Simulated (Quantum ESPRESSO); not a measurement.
## Optical response of TePb

Wanted: where TePb starts to absorb, how strongly, and its refractive index.

Main program and level: Quantum ESPRESSO 7.5; DFT, PBE, plane waves with norm-conserving potentials (PseudoDojo), scalar-relativistic, independent-particle optical response without local fields and without the non-local commutator.

**1. Starting point**

Symmetry: Fm-3m, No. 225, cubic system. The conventional cell has a = 6.462 Å, b = 6.462 Å, c = 6.462 Å, α = 90.00°, β = 90.00°, γ = 90.00°. Nearest to Pb lie 6 Te at 3.23 Å. Nearest to Te lie 6 Pb at 3.23 Å. Farther neighbours and most contacts between anions are not listed.

**2. Ground state**

The self-consistent density comes first; it also tells whether there is a gap, which decides the occupations and the need for a Drude term.

This step: DFT, PBE, plane waves with norm-conserving potentials (PseudoDojo), scalar-relativistic, ground state (Quantum ESPRESSO 7.5).

Input file scf.in:

```
&control
  calculation = 'scf'
  prefix = 'x'
  outdir = './tmp'
  pseudo_dir = './'
  verbosity = 'high'
/
&system
  ibrav = 0
  nat = 2
  ntyp = 2
  ecutwfc = 70
  occupations = 'smearing'
  smearing = 'fd'
  degauss = 0.003675
  nbnd = 19
/
&electrons
  conv_thr = 1e-09
  electron_maxstep = 100
/
ATOMIC_SPECIES
  Pb 1.0 Pb.upf
  Te 1.0 Te.upf
CELL_PARAMETERS angstrom
  0.000000000000 3.231000000000 3.231000000000
  3.231000000000 0.000000000000 3.231000000000
  3.231000000000 3.231000000000 0.000000000000
ATOMIC_POSITIONS crystal
  Pb 0.000000000000 0.000000000000 0.000000000000
  Te 0.500000000000 0.500000000000 0.500000000000
K_POINTS automatic
  6 6 6 0 0 0
```

Launch:

```sh
$ mpirun -n 4 pw.x -nk 4 -in scf.in
```

The program printed:

```text
for quantum simulation of materials; please cite

     using ibrav=0 with symmetry is DISCOURAGED, use correct ibrav instead

     G-vector sticks info
     --------------------
     sticks:   dense  smooth     PW     G-vecs:    dense   smooth      PW
     Sum        1417    1417    421                35845    35845    5601

     Using Slab Decomposition

     bravais-lattice index     =            0
     lattice parameter (alat)  =       8.6348  a.u.
     unit-cell volume          =     455.2369 (a.u.)^3
     number of atoms/cell      =            2
     number of atomic types    =            2
     number of electrons       =        30.00
     number of Kohn-Sham states=           19
     kinetic-energy cutoff     =      70.0000  Ry
     charge density cutoff     =     280.0000  Ry
     scf convergence threshold =      1.0E-09
     mixing beta               =       0.7000
     number of iterations used =            8  plain     mixing
     Exchange-correlation= PBE
                           (   1   4   3   4   0   0   0)

     celldm(1)=   8.634771  celldm(2)=   0.000000  celldm(3)=   0.000000
     celldm(4)=   0.000000  celldm(5)=   0.000000  celldm(6)=   0.000000

     crystal axes: (cart. coord. in units of alat)
               a(1) = (   0.000000   0.707107   0.707107 )
               a(2) = (   0.707107   0.000000   0.707107 )
               a(3) = (   0.707107   0.707107   0.000000 )

     reciprocal axes: (cart. coord. in units 2 pi/alat)
               b(1) = ( -0.707107  0.707107  0.707107 )
               b(2) = (  0.707107 -0.707107  0.707107 )
               b(3) = (  0.707107  0.707107 -0.707107 )

     ./Pb.upf
     Pseudo is Norm-conserving + core correction, Zval = 14.0
     Generated using ONCVPSP code by D. R. Hamann
     Using radial grid of 1678 points,  6 beta functions with:
                l(1) =   0
                l(2) =   0
                l(3) =   1
                l(4) =   1
                l(5) =   2
                l(6) =   2

     ./Te.upf
     Pseudo is Norm-conserving + core correction, Zval = 16.0
     Generated using ONCVPSP code by D. R. Hamann
     Using radial grid of 1294 points,  6 beta functions with:
                l(1) =   0
                l(2) =   0
                l(3) =   1
                l(4) =   1
                l(5) =   2
                l(6) =   2

     atomic species   valence    mass     pseudopotential
     Pb               14.00     1.00000     Pb( 1.00)
     Te               16.00     1.00000     Te( 1.00)

     48 Sym. Ops., with inversion, found

                                    s                        frac. trans.

     [... symmetry matrices left out ...]
   Cartesian axes

     site n.     atom                  positions (alat units)
         1        Pb     tau(   1) = (   0.0000000   0.0000000   0.0000000  )
         2        Te     tau(   2) = (   0.7071068   0.7071068   0.7071068  )

   Crystallographic axes

     site n.     atom                  positions (cryst. coord.)
         1        Pb     tau(   1) = (  0.0000000  0.0000000  0.0000000  )
         2        Te     tau(   2) = (  0.5000000  0.5000000  0.5000000  )

     number of k points=    16  Fermi-Dirac smearing, width (Ry)=  0.0037
                       cart. coord. in units 2pi/alat
        k(    1) = (   0.0000000   0.0000000   0.0000000), wk =   0.0092593
        k(    2) = (   0.1178511   0.1178511  -0.1178511), wk =   0.0740741
        k(    3) = (   0.2357023   0.2357023  -0.2357023), wk =   0.0740741
        k(    4) = (  -0.3535534  -0.3535534   0.3535534), wk =   0.0370370
        k(    5) = (   0.2357023   0.0000000  -0.0000000), wk =   0.0555556
        k(    6) = (   0.3535534   0.1178511  -0.1178511), wk =   0.2222222
        k(    7) = (  -0.2357023  -0.4714045   0.4714045), wk =   0.2222222
        k(    8) = (  -0.1178511  -0.3535534   0.3535534), wk =   0.2222222
        k(    9) = (   0.0000000  -0.2357023   0.2357023), wk =   0.1111111
        k(   10) = (   0.4714045   0.0000000  -0.0000000), wk =   0.0555556
        k(   11) = (  -0.1178511  -0.5892557   0.5892557), wk =   0.2222222
        k(   12) = (  -0.0000000  -0.4714045   0.4714045), wk =   0.1111111
        k(   13) = (  -0.7071068   0.0000000   0.0000000), wk =   0.0277778
        k(   14) = (  -0.2357023  -0.4714045   0.7071068), wk =   0.2222222
        k(   15) = (  -0.1178511  -0.3535534   0.5892557), wk =   0.2222222
        k(   16) = (  -0.7071068   0.2357023   0.0000000), wk =   0.1111111

                       cryst. coord.
[...]
k(    9) = (   0.0000000   0.1666667  -0.1666667), wk =   0.1111111
        k(   10) = (  -0.0000000   0.3333333   0.3333333), wk =   0.0555556
        k(   11) = (   0.0000000   0.3333333  -0.5000000), wk =   0.2222222
        k(   12) = (   0.0000000   0.3333333  -0.3333333), wk =   0.1111111
        k(   13) = (   0.0000000  -0.5000000  -0.5000000), wk =   0.0277778
        k(   14) = (   0.1666667   0.3333333  -0.5000000), wk =   0.2222222
        k(   15) = (   0.1666667   0.3333333  -0.3333333), wk =   0.2222222
        k(   16) = (   0.1666667  -0.5000000  -0.3333333), wk =   0.1111111

     Dense  grid:    35845 G-vectors     FFT dimensions: (  45,  45,  45)

     Initial potential from superposition of free atoms

     starting charge      29.9977, renormalised to      30.0000
     Starting wfcs are   18 randomized atomic wfcs +    1 random wfcs

     Self-consistent Calculation

     iteration #  1     ecut=    70.00 Ry     beta= 0.70
     Davidson diagonalization with overlap

            58 MiB given to the printing process from OS
            28 MiB allocation reported by mallinfo(arena+hblkhd)
------------------
     ethr =  1.00E-02,  avg # of iterations =  3.3

     Threshold (ethr) on eigenvalues was too large:
     Diagonalizing with lowered threshold

     Davidson diagonalization with overlap

            64 MiB given to the printing process from OS
            32 MiB allocation reported by mallinfo(arena+hblkhd)
------------------
     ethr =  1.14E-04,  avg # of iterations =  3.1

     total energy              =    -350.52962539 Ry
     estimated scf accuracy    <       0.03306383 Ry

     iteration #  2     ecut=    70.00 Ry     beta= 0.70
     Davidson diagonalization with overlap

            73 MiB given to the printing process from OS
            42 MiB allocation reported by mallinfo(arena+hblkhd)
------------------
     ethr =  1.10E-04,  avg # of iterations =  3.1

     total energy              =    -350.53807916 Ry
     estimated scf accuracy    <       0.01315239 Ry

     iteration #  3     ecut=    70.00 Ry     beta= 0.70
     Davidson diagonalization with overlap

            74 MiB given to the printing process from OS
            44 MiB allocation reported by mallinfo(arena+hblkhd)
------------------
     ethr =  4.38E-05,  avg # of iterations =  2.6

     total energy              =    -350.54116543 Ry
     estimated scf accuracy    <       0.00019448 Ry

     iteration #  4     ecut=    70.00 Ry     beta= 0.70
     Davidson diagonalization with overlap

            75 MiB given to the printing process from OS
            45 MiB allocation reported by mallinfo(arena+hblkhd)
------------------
     ethr =  6.48E-07,  avg # of iterations =  3.2

     total energy              =    -350.54119548 Ry
     estimated scf accuracy    <       0.00001169 Ry

     iteration #  5     ecut=    70.00 Ry     beta= 0.70
     Davidson diagonalization with overlap

            76 MiB given to the printing process from OS
            46 MiB allocation reported by mallinfo(arena+hblkhd)
------------------
     ethr =  3.90E-08,  avg # of iterations =  2.0

     total energy              =    -350.54119812 Ry
     estimated scf accuracy    <       0.00000049 Ry

     iteration #  6     ecut=    70.00 Ry     beta= 0.70
     Davidson diagonalization with overlap

            77 MiB given to the printing process from OS
            47 MiB allocation reported by mallinfo(arena+hblkhd)
------------------
     ethr =  1.64E-09,  avg # of iterations =  2.7

     total energy              =    -350.54119820 Ry
     estimated scf accuracy    <       0.00000013 Ry

     iteration #  7     ecut=    70.00 Ry     beta= 0.70
     Davidson diagonalization with overlap

            78 MiB given to the printing process from OS
            48 MiB allocation reported by mallinfo(arena+hblkhd)
------------------
     ethr =  4.42E-10,  avg # of iterations =  2.0

     total energy              =    -350.54119824 Ry
     estimated scf accuracy    <       0.00000001 Ry

     iteration #  8     ecut=    70.00 Ry     beta= 0.70
     Davidson diagonalization with overlap

            79 MiB given to the printing process from OS
            49 MiB allocation reported by mallinfo(arena+hblkhd)
------------------
     ethr =  4.83E-11,  avg # of iterations =  2.0

     End of self-consistent calculation

          k = 0.0000 0.0000 0.0000 (  4573 PWs)   bands (ev):

   -27.1665 -27.1665 -27.1617 -27.1617 -27.1617  -7.6806  -7.6806  -7.6737
    -7.6737  -7.6737  -2.9887   3.4271   7.6943   7.6943   7.6943  13.1352
    13.1352  13.1352  14.8594

     occupation numbers
     1.0000   1.0000   1.0000   1.0000   1.0000   1.0000   1.0000   1.0000
     1.0000   1.0000   1.0000   1.0000   1.0000   1.0000   1.0000   0.0000
     0.0000   0.0000   0.0000

          k = 0.1179 0.1179-0.1179 (  4498 PWs)   bands (ev):

   -27.1663 -27.1663 -27.1616 -27.1615 -27.1615  -7.6843  -7.6843  -7.6731
    -7.6698  -7.6698  -2.7526   2.7012   7.7642   7.7642   8.0794  11.9479
    12.1865  12.1865  14.7393

     occupation numbers
     1.0000   1.0000   1.0000   1.0000   1.0000   1.0000   1.0000   1.0000
     1.0000   1.0000   1.0000   1.0000   1.0000   1.0000   1.0000   0.0000
     0.0000   0.0000   0.0000

          k = 0.2357 0.2357-0.2357 (  4546 PWs)   bands (ev):

   -27.1663 -27.1663 -27.1615 -27.1613 -27.1613  -7.6925  -7.6925  -7.6720
    -7.6609  -7.6609  -2.1084   1.3075   7.9743   7.9743   8.6528  10.5025
    10.8885  10.8885  15.6944

     occupation numbers
     1.0000   1.0000   1.0000   1.0000   1.0000   1.0000   1.0000   1.0000
     1.0000   1.0000   1.0000   1.0000   1.0000   1.0000   1.0000   0.0000
     0.0000   0.0000   0.0000

     [... further k points left out ...]

     the Fermi energy is     9.4040 ev

!    total energy              =    -350.54119824 Ry
     estimated scf accuracy    <          1.4E-10 Ry
     smearing contrib. (-TS)   =      -0.00000151 Ry
     internal energy E=F+TS    =    -350.54119673 Ry

     The total energy is F=E-TS. E is the sum of the following terms:
     one-electron contribution =    -133.49125046 Ry
     hartree contribution      =      81.89450517 Ry
     xc contribution           =     -89.25876041 Ry
     ewald contribution        =    -209.68569103 Ry

     convergence has been achieved in   8 iterations

     XML data file, charge density, pseudopotentials, collected wavefunctions

                                        0.00s GPU  (     154 calls)

=------------------------------------------------------------------------------=
   JOB DONE.
=------------------------------------------------------------------------------=
```

Wall time 6.8 s (4 MPI ranks of Arm Neoverse V1, shared host); peak memory 0.08 GiB; 27 s of CPU time.

Numbers from this step:

* total energy: -350.5 Ry
* gap on the k-mesh: 0.7358 eV
* direct gap on the mesh: 0.7358 eV

There is a gap, 0.74 eV on this mesh (points off the mesh can give less), so no carriers' term is needed.

(Part 1 of 3 ends here.)

[Machine, clock, banner and «Message from routine» lines are left out of the logs.]

[Logs are printed without paths, hosts, clocks, repeated set-up lines and the standing remarks that a program may print on its own settings, such as how far it seeks lower states.]

[Hosts, paths, dates, database ids (printed as entryN), source tags and the programs' standing remarks are cut or masked in the printed files.]
